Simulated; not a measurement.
# The GaP/InP superlattice along [001]: levels across the interface, part 2 of 3

Aim: core levels and layer-resolved states across the GaP/InP superlattice along [001]. Spin–orbit coupling is left out of the bands throughout.

DFT, LDA, plane-wave PAW, scalar-relativistic; PAW set soft_1.

So far: Set-up; Relaxing the atoms.

## (3) Bands by layer

The main run: states along the in-plane path, weighed by the side they lie on, with the projected DOS and the planar potential.

Input file input.yaml:

```yaml
crystal:
  lattice:
    - [3.9266523443, 0.0, 0.0]
    - [0.0, 3.9266523443, 0.0]
    - [0.0, 0.0, 22.7175952731]
  atoms:
    - { symbol: Ga, position: [0.0, 0.0, -0.0042598145] }
    - { symbol: P, position: [0.5, 0.0, 0.0534315534] }
    - { symbol: Ga, position: [0.5, 0.5, 0.1110608749] }
    - { symbol: P, position: [0.0, 0.5, 0.1687328554] }
    - { symbol: Ga, position: [0.0, 0.0, 0.2263920562] }
    - { symbol: P, position: [0.5, 0.0, 0.2840618028] }
    - { symbol: Ga, position: [0.5, 0.5, 0.3418239952] }
    - { symbol: P, position: [0.0, 0.5, 0.3989577989] }
    - { symbol: In, position: [0.0, 0.0, 0.4668649297] }
    - { symbol: P, position: [0.5, 0.0, 0.5341622172] }
    - { symbol: In, position: [0.5, 0.5, 0.6015255546] }
    - { symbol: P, position: [0.0, 0.5, 0.6689191567] }
    - { symbol: In, position: [0.0, 0.0, 0.7362743416] }
    - { symbol: P, position: [0.5, 0.0, 0.8036240274] }
    - { symbol: In, position: [0.5, 0.5, 0.8708607411] }
    - { symbol: P, position: [0.0, 0.5, 0.9386931753] }
kpoints:
  mp_grid: { grid: [6, 6, 1] }
scf:
  occupations: { method: fermi_dirac, width: 0.02 }
  n_extra_bands: 18
hamiltonian:
  xc: lda
  pseudopotentials: { kind: paw, paw: { folder: soft_1 }, xc_functional: pbe }
output:
  forces: true
  stress: true
  write_potential: true
  volumetric_format: []
  dos:
    projected: true
    de: 0.05
    e_range: [-30, 12]
    nscf_kmesh: { grid: [10, 10, 2] }
    method: { smearing: { sigma: 0.1, scheme: gaussian } }
  eigenstates:
    kpoints:
      - [0.5, 0.5, 0.0]
      - [0.46428571, 0.46428571, 0.0]
      - [0.42857143, 0.42857143, 0.0]
      - [0.39285714, 0.39285714, 0.0]
      - [0.35714286, 0.35714286, 0.0]
      - [0.32142857, 0.32142857, 0.0]
      # [... 26 more points ...]
      - [0.5, 0.4, 0.0]
      - [0.5, 0.45, 0.0]
    e_range: [-8.0, 6.0]
    unfold:
      supercell_matrix: [[1, 0, 0], [0, 1, 0], [0, 0, 1]]
      layers: { axis: 3, edges: [0.11349, 0.29132, 0.60415, 0.79132] }
```

Started as:

```
> dft run input.yaml --threads 4 --pin off --max-ram 11264MiB --backend cpu --events-out ev --progress --plain --runs-dir out
```

Numbers of over 12 decimals in the logs are rounded to 6 here.

The log of the run:

```text
[...]
Crystal: 16 atoms, lattice volume = 350.273 Å³
Basis set: ecut = 420 eV, 6907 PW (Γ)
Bands: 90, of which v1, the nominal top of the filled ones, is band 72 counted from 1 (71 counted from 0)
Symmetry: 4 space group operations
[...]
k-points: 16 of 36
[...]
SCF iter   1: F=—  HF=-42471.236877 eV  |F-HF|=—  |Δ(HF+E_count)|=         —  Δρ=3.87e-2  dr2=8.76e0  ethr=3.10e-3  ⟨swp⟩=8.2  Hψ=6273  notcnv=0  defer=45
[...]
SCF iter  10: F=-42469.054797 eV  HF=-42469.054797 eV  |F-HF|=4.90e-9  |Δ(HF+E_count)|=   5.73e-9  Δρ=1.78e-6  dr2=1.59e-8  ethr=6.94e-11  ⟨swp⟩=20.2  Hψ=12364  notcnv=0
SCF 1 converged in 10 iterations: F = -42469.054797 eV  dr2 = 1.59e-8
[...]
NSCF: frozen V_eff on 72 k-points
[...]
SCF converged after 10 iterations
Free energy (F): -42469.054797 eV
[...]
Internal energy: -42469.054797 eV  (E = F + TS)
E sigma→0 (E₀):  -42469.054797 eV
Fermi energy:    7.892866 eV
[...]
--- Forces (eV/Å), atoms counted from 1 ---
  atom   1  Ga     0.00000000     0.00000000    -0.00028648
  atom   2  P      0.00000000     0.00000000     0.00565991
  atom   3  Ga     0.00000000     0.00000000     0.00475946
  atom   4  P      0.00000000     0.00000000    -0.00098010
  atom   5  Ga     0.00000000     0.00000000     0.00370415
  atom   6  P      0.00000000     0.00000000     0.00048532
  atom   7  Ga     0.00000000     0.00000000     0.00300440
  atom   8  P      0.00000000     0.00000000    -0.00396415
  atom   9  In     0.00000000     0.00000000    -0.00207016
  atom  10  P      0.00000000     0.00000000    -0.00121195
  atom  11  In     0.00000000     0.00000000     0.00405125
  atom  12  P      0.00000000     0.00000000    -0.00558789
  atom  13  In     0.00000000     0.00000000    -0.00242384
  atom  14  P      0.00000000     0.00000000    -0.00568292
  atom  15  In     0.00000000     0.00000000    -0.00178411
  atom  16  P      0.00000000     0.00000000     0.00232659
  max |Σ_I F_I| component: 5.08e-7 eV/Å
--- Stress (GPa, compression-positive) ---
        0.944156       0.000000       0.000000
        0.000000       0.951375       0.000000
        0.000000       0.000000      -0.006011
  P = ⅓ Tr σ = 0.6298 GPa (6.298 kbar)
--- Band table (eV; the first three rows and the last of 16) ---
  k-point 0: bands = [... 68 lower, 6.7941, 7.1572, 7.3944, 7.3945, 8.3768, 8.4940, 8.5089, 8.9863, ... 14 higher]
  k-point 1: bands = [... 68 lower, 6.7544, 6.8110, 6.8585, 7.3147, 8.8372, 9.1938, 9.3112, 9.3571, ... 14 higher]
  k-point 2: bands = [... 68 lower, 6.1909, 6.4771, 6.7669, 7.0537, 8.9945, 9.0815, 9.2171, 9.2808, ... 14 higher]
  k-point 15: bands = [... 68 lower, 4.6161, 4.6188, 4.6199, 4.6202, 8.7243, 8.7258, 9.1132, 9.1135, ... 14 higher]
```

Elapsed: 2.6 min, on 4 threads of Arm Neoverse V1, shared host; peak memory 1.8 GiB; 10 min of CPU time.

In the SCF lines HF is the Harris–Foulkes energy and dr2 the Hartree energy of the density residual, in eV; the loop may stop once dr2 is under the threshold and the program's other checks hold. Hψ counts applications of the Hamiltonian.

Numbers from this step:

| Quantity | Value |
| --- | --- |
| gap on the k-mesh | 0.9822 eV |
| zero of energy | valence-band maximum |
| share of occupied states in no projected shell | 0.0024 of the occupied states in the window |

A(k,E), total over k along the path and E. Zero: valence-band maximum.

Ten even steps from '_' (0.2 eV⁻¹) to '@' (13.0 eV⁻¹), each cell a mean:
```
____--::::----==++++++++++======++==--..____________::----::--++--____
..--::--======++==**++==========--::......::::::::::....--==::..----..
**==--====++==::::--++==============----::..::::::::======----::..--**
--==++==::......____..==--------====--::----::----::::::::==++****==--
----::::....____________----::----::::::::----....::..________::::----
....______________________::--::..____________....__________________..
____________________________..________________________________________
________________________..::--::........______________________________
__________________..::--============--::::::::::....__________________
______________..----------::::::--------==----====++::________________
__________..--====--====--======--==--====****++++++++++::____________
______..--++==::::::::::==++++++======--==----==::--++++****::..______
::--==####======--====++++------++--::::..::..::============####==--::
@@@@@@**==--..::==--====----::::--==--::....::::____..==++++++++%%@@@@
##**==------====--==--::............--::::..__..::::::::--====++++**##
..::------------==..__..::::..::::__..::..::..______________::::::::..
________..::::::____::..__________....__::__..________________________
________............________________....__::__..______________________
....::::::::::::________..........____..::__::::::::::::::----::......
------::::::....::::......______....::::..--::--======------::::------
__..::::::............______________....::::--::::::::::::--==--....__
====--::....__________________________________________________..--====
```
Columns: k along the path (Å⁻¹) from 0 to 2.73; rows upwards: E (eV) from -7.20 to 3.74.

A(k,E), GaP middle over k along the path and E. Zero: valence-band maximum.

Values in eV⁻¹, 12 rows by 16 columns, each cell a mean:
```
0.39 0.75 0.96 1.38 1.65 1.09 1.03 1.00 0.64 0.22 0.27 0.37 0.70 0.78 0.78 0.40
1.10 0.97 0.83 0.44 0.89 1.15 0.86 0.96 0.74 0.58 0.68 0.81 0.92 0.98 0.89 1.08
0.62 0.47 0.23 0.11 0.09 0.86 1.12 1.04 0.79 0.78 0.60 0.42 0.17 0.18 0.49 0.62
0.08 0.06 0.05 0.05 0.07 0.15 0.47 0.25 0.12 0.09 0.10 0.10 0.05 0.04 0.06 0.08
0.04 0.04 0.05 0.11 0.45 0.68 0.89 0.82 0.67 0.30 0.14 0.11 0.07 0.05 0.04 0.04
0.06 0.07 0.27 0.85 0.83 0.88 0.80 0.79 0.77 1.21 1.42 1.33 0.62 0.20 0.07 0.06
0.33 0.81 1.26 0.84 0.76 0.94 1.05 1.02 0.94 0.97 0.97 1.20 1.32 1.18 0.76 0.33
1.93 1.38 0.70 0.63 1.04 1.22 1.10 1.11 0.95 0.52 0.45 0.40 1.00 1.26 1.43 1.93
0.88 0.91 0.95 1.14 0.80 0.47 0.41 0.47 0.52 0.48 0.24 0.13 0.13 0.47 0.89 0.87
0.09 0.13 0.37 0.44 0.37 0.13 0.09 0.13 0.36 0.35 0.28 0.22 0.17 0.10 0.10 0.09
0.10 0.33 0.59 0.43 0.38 0.36 0.34 0.36 0.42 0.51 0.57 0.68 0.72 0.57 0.19 0.10
1.26 1.14 0.69 0.45 0.28 0.21 0.19 0.21 0.28 0.57 0.85 0.84 0.86 1.07 1.36 1.27
```
Columns: k along the path (Å⁻¹) from 0 to 2.73; rows upwards: E (eV) from -7.20 to 3.74.

A(k,E), InP middle over k along the path and E. Zero: valence-band maximum.

Values in eV⁻¹, 12 rows by 16 columns, each cell a mean:
```
0.42 0.76 0.84 0.93 1.00 1.35 1.03 1.15 0.59 0.43 0.40 0.35 0.55 0.77 0.89 0.44
1.21 1.04 1.06 0.73 0.66 0.90 1.24 1.00 0.83 0.61 0.47 0.57 0.77 1.09 0.93 1.19
0.78 0.64 0.30 0.13 0.07 0.25 0.39 0.37 0.34 0.40 0.43 0.33 0.23 0.25 0.67 0.78
0.10 0.07 0.05 0.05 0.06 0.11 0.27 0.16 0.11 0.09 0.10 0.09 0.05 0.05 0.07 0.10
0.04 0.04 0.05 0.09 0.34 0.84 1.08 1.00 0.74 0.61 0.66 0.52 0.09 0.05 0.04 0.04
0.06 0.08 0.25 0.80 1.02 0.92 0.85 0.86 0.95 1.12 0.97 1.05 1.01 0.17 0.08 0.06
0.38 0.91 1.24 0.96 0.99 1.24 1.16 1.10 0.74 0.48 0.49 0.68 0.98 1.40 0.85 0.37
2.17 1.45 1.01 1.03 0.90 0.33 0.15 0.33 0.71 0.53 0.48 0.42 0.62 1.08 1.64 2.18
0.29 0.46 0.54 0.53 0.27 0.33 0.34 0.33 0.33 0.47 0.29 0.16 0.13 0.16 0.28 0.27
0.14 0.37 0.55 0.39 0.33 0.11 0.08 0.10 0.31 0.38 0.41 0.44 0.42 0.31 0.20 0.14
1.21 1.00 0.67 0.47 0.37 0.36 0.35 0.36 0.37 0.63 0.92 0.98 1.02 1.14 1.23 1.22
0.12 0.09 0.08 0.09 0.13 0.16 0.18 0.17 0.15 0.14 0.17 0.16 0.13 0.10 0.09 0.12
```
Columns: k along the path (Å⁻¹) from 0 to 2.73; rows upwards: E (eV) from -7.20 to 3.74.

Peaks of A(k,E) at the labelled points: for each region the eleven nearest the zero at most, each over 6 % of that point's highest, less those above the energy where the solved bands run out; weight and spread sum the levels within three half widths or 0.3 eV, so near peaks share levels. Peaks of the spectral function, the first 40 of 84 rows:

```csv
point,weight on,E (eV),A (1/eV),weight near the peak,rms spread of levels (eV)
M,total,-5.92,8.449,4,0.029
M,total,-3.58,9.827,8,0.207
M,total,-3.16,18.1,14,0.248
M,total,-2.8,11.19,12,0.183
M,total,1.34,5.152,4,0.194
M,total,1.72,5.49,4,0.194
M,total,2.38,10.23,8,0.168
M,total,2.7,9.953,8,0.168
M,GaP middle,-7.06,2.791,1.537,0.062
M,GaP middle,-3.6,3.041,1.895,0.175
M,GaP middle,-3.16,2.346,2.345,0.304
M,GaP middle,-2.78,1.921,1.631,0.193
M,GaP middle,1.34,0.767,0.633,0.193
M,GaP middle,1.72,0.935,0.633,0.193
M,GaP middle,2.4,1.849,1.379,0.164
M,GaP middle,2.7,1.654,1.379,0.164
M,InP middle,-5.92,2.837,1.376,0.028
M,InP middle,-3.12,4.262,2.698,0.18
M,InP middle,-2.8,2.169,2.61,0.158
M,InP middle,1.34,1.107,0.814,0.193
M,InP middle,1.72,1.038,0.814,0.193
M,InP middle,2.4,1.901,1.533,0.16
M,InP middle,2.68,2.022,1.533,0.16
Γ,total,-3.02,5.276,4,0.205
Γ,total,-2.6,5.725,6,0.345
Γ,total,-2.16,6.333,8,0.348
Γ,total,-1.76,10.39,8,0.225
Γ,total,-0.66,7.652,5,0.189
Γ,total,-0.02,5.676,3,0.112
Γ,total,1.08,6.357,3,0.059
Γ,total,1.62,5.294,2,0.031
Γ,total,2.14,6.106,3,0.1
Γ,total,2.7,6.841,5,0.221
Γ,total,3.38,6.84,6,0.27
Γ,GaP middle,-2.62,1.105,1.607,0.325
Γ,GaP middle,-2.16,0.996,1.323,0.351
Γ,GaP middle,-1.76,1.788,1.256,0.211
Γ,GaP middle,-0.74,1.545,0.761,0.069
Γ,GaP middle,-0.24,0.786,0.619,0.249
Γ,GaP middle,-0.02,0.729,0.406,0.119
```

The DOS has structure finer than the step of the table below, so its rows give means over 1 eV, whole bins alone (the curve runs from -16.8 to 3.53 eV). Peaks (eV: height): total -14.9: 148, -14.3: 120; P 3p -2.7: 8.59, -2.3: 8.81, -1.8: 8.48, -1.2: 7.30; P 3s -15.0: 1.01, -14.6: 1.60, -9.8: 5.32, 2.3: 1.95; Ga 4p -3.9: 1.66, -2.7: 1.88, -2.3: 1.88, 2.4: 2.15; In 5p -9.6: 1.59, -2.7: 1.92, -1.9: 1.60, 2.3: 2.38.

Table of DOS by E, zero at the valence-band maximum; means over each step; 7 of 9 lines; values in states/eV/cell:

```csv
E (eV),total,P 3p,P 3s,Ga 4p,In 5p,Ga 4s,In 5s
-16,0,0,0,0,0,0,0
-15,45.4,0.139,0.455,0.0492,0.0545,0.0122,0.0122
-14,34.6,0.262,0.161,0.00987,0.0378,0.00336,0.00956
-13,0.0716,0.00114,0.0347,0.00411,0.00145,0.0272,0.00210
-12,1.72,0.0639,0.781,0.225,0.0817,0.373,0.158
-11,4.71,0.212,2.23,0.672,0.436,0.563,0.412
-10,8.36,0.221,4.65,1.07,1.11,0.355,0.500
-9,1.14,0.0106,0.698,0.0470,0.267,0.00491,0.0281
-8,0,0,0,0,0,0,0
-7,2.90,1.31,0.123,0.204,0.0406,1.10,0.0913
-6,7.02,3.21,0.456,0.339,0.346,0.993,1.59
-5,3.22,1.49,0.420,0.156,0.185,0.294,0.620
-4,5.40,3.05,0.299,1.01,0.520,0.198,0.251
-3,10.4,6.47,0.286,1.59,1.47,0.212,0.247
-2,11.5,7.94,0.179,1.50,1.48,0.118,0.159
-1,6.70,5.09,0.0688,0.556,0.763,0.0326,0.0604
0,0.810,0.690,0.00285,0.0301,0.0654,9.8e-4,0.00200
1,0.543,0.0720,0.114,0.116,0.0719,0.0861,0.0386
2,8.29,1.74,1.29,1.27,1.33,0.943,0.884
3,9.68,2.55,1.12,1.34,1.42,0.890,1.12
```

Sums over each group's atoms; a table of it gives point samples, which can step over narrow peaks. The DOS of the group by E, zero at the valence-band maximum; 7 of 18 lines; values in states/eV:

```csv
E (eV),other atoms: P 3p,other atoms: P 3s,other atoms: Ga 4p,other atoms: In 5p,InP middle: P 3p,GaP middle: P 3p,other atoms: Ga 4s
-16,0,0,0,0,0,0,0
-15,0.171,0.446,0.0899,0.0184,4.3e-6,0.0537,0.0207
-14,0.0530,0.00389,0.00194,0.00578,0.0158,3.0e-6,3.1e-4
-13,0,6.3e-6,0,0,0,0,5.2e-6
-12,0.0453,0.623,0.163,0.0573,0.00120,0.0166,0.312
-11,0.146,1.47,0.422,0.313,0.0186,0.0271,0.379
-10,0.186,3.84,0.916,0.863,0.0362,0.0260,0.278
-9,7.1e-4,0.0951,6.7e-4,0.0432,2.8e-4,2.4e-6,1.1e-4
-8,0,0,0,0,0,0,0
-7,0.481,0.0286,0.0193,0.00501,4.3e-4,0.185,0.514
-6,2.74,0.349,0.277,0.319,0.732,0.246,0.565
-5,1.06,0.324,0.122,0.115,0.216,0.146,0.241
-4,2.33,0.213,0.926,0.305,0.177,0.723,0.152
-3,4.53,0.176,1.21,1.00,0.744,0.787,0.141
-2,5.74,0.108,1.08,1.10,1.07,0.879,0.0806
-1,3.85,0.0543,0.366,0.602,0.759,0.487,0.0278
0,0.388,6.0e-4,0.00885,0.0303,0.0996,0.0317,1.4e-4
1,0.0160,0.0258,0.0348,0.00527,4.3e-4,0.00797,0.0254
2,1.30,0.999,0.994,0.950,0.191,0.247,0.759
3,1.93,0.834,0.961,1.03,0.325,0.278,0.620
```

Simulated valence spectra by photon energy, shown to 13 eV, since a deeper line would dwarf them at some energies; the 100 % can be that line's tail at the edge; this run's widths, added to any smearing of the DOS itself: Gaussian 0.35 eV, Lorentzian 0.1 eV plus 0.08 an eV of depth. Intensity against binding energy, zero at the valence-band maximum; values in % of the maximum within 13 eV:

```csv
binding energy (eV),21.2 eV,150 eV,1486.7 eV,9251.7 eV
-1.0,1.66,2.36,1.37,1.62
-0.5,2.65,2.98,1.60,1.98
0.0,10.1,7.18,2.79,3.32
0.5,32.7,19.3,6.30,8.16
1.0,63.2,34.5,11.2,16.9
1.5,86.9,45.5,15.1,24.7
2.0,97.7,49.7,17.4,31.4
2.5,99.0,50.0,18.8,38.7
3.0,83.2,42.2,17.0,37.7
3.5,67.8,35.6,15.8,38.2
4.0,44.1,25.9,12.6,33.3
4.5,22.9,18.2,10.8,35.4
5.0,22.2,19.8,12.9,48.6
5.5,28.8,25.5,17.0,73.8
6.0,33.1,29.4,19.9,89.9
6.5,28.4,27.1,18.7,77.6
7.0,14.6,17.6,12.5,42.5
7.5,6.20,12.0,8.90,20.3
8.0,4.36,11.9,9.28,16.7
8.5,4.92,14.4,11.9,21.1
9.0,8.70,21.0,19.0,38.1
9.5,17.1,33.9,32.6,74.3
10.0,21.7,43.5,41.3,98.8
10.5,18.7,44.4,40.8,94.2
11.0,12.3,43.2,38.6,78.4
11.5,-,45.0,39.5,63.9
12.0,-,51.8,45.7,53.4
12.5,-,67.4,61.9,50.3
```

Maxima picked by a test of local sharpness, so broad peaks and shoulders can be missing; peaks within 0.45 eV of a curve's cut are left out. Valence peaks, by row:

```csv
photon energy (eV),binding energy (eV),height (% of the maximum within 13 eV),main shell,its share (%)
21.2,9.999,21.75,In 5p,32.3
21.2,5.899,33.41,P 3p,78.39
21.2,2.399,100,P 3p,70.36
150,14.85,811.5,Ga 3d,98.79
150,10.3,44.69,Ga 3d,45.61
150,5.949,29.46,P 3p,53.88
150,2.399,50.56,P 3p,84.44
1487,14.45,487.1,In 4d,74.45
1487,10.2,41.87,P 3s,45.61
1487,5.949,19.91,In 5s,27.78
1487,2.499,18.86,P 3p,36.13
9252,14.35,259.8,In 4d,89.11
9252,10.15,100,P 3s,58.98
9252,5.949,90.49,In 5s,55.16
9252,3.349,38.89,In 5s,27.14
9252,2.599,39.06,In 5p,26.94
```

The planar mean, electrostatic potential oscillates, so the rows of the table below give means over windows of 1 Å about each position, cut where the curve ends. Its maxima inside the range that stand out by 2 % of the span (Å: eV): 2.6: 2.34, 5.1: 2.34, 7.8: 2.33, 9.8: -2.54, 11.5: -2.61, 12.8: -2.58, 14.5: -2.56, 15.9: -2.56, 17.6: -2.58, 18.9: -2.64, 20.6: -2.56. Its minima: 1.3: -4.92, 3.8: -4.94, 6.4: -4.91, 9.1: -4.73, 10.6: -5.37, 12.1: -4.50, 13.6: -5.37, 15.2: -4.52, 16.8: -5.37, 18.3: -4.51, 19.7: -5.37, 21.3: -4.74.

From the valence-band maximum. Planar mean, electrostatic potential against z; means over each step:

```csv
z (Å),"planar mean, electrostatic potential (eV)"
0,0.395
1,-4.19
2,-1.10
3,-0.789
4,-4.30
5,0.903
6,-3.21
7,-2.68
8,0.578
9,-4.24
10,-3.66
11,-4.17
12,-3.91
13,-3.57
14,-4.32
15,-3.83
16,-3.49
17,-4.47
18,-3.75
19,-3.46
20,-4.59
21,-3.78
22,-1.77
```

(Part 2 of 3 ends here.)

[Logs are printed without paths, hosts, clocks, repeated set-up lines and the standing remarks that a program may print on its own settings, such as how far it seeks lower states.]

[Hosts, paths, dates, database ids (printed as entryN), source tags and the programs' standing remarks are cut or masked in the printed files.]

[Maps of the electrostatic potential energy from the program leave out the sawtooth potential of an applied field or a dipole correction, so their vacuum need not be flat; work functions include it.]
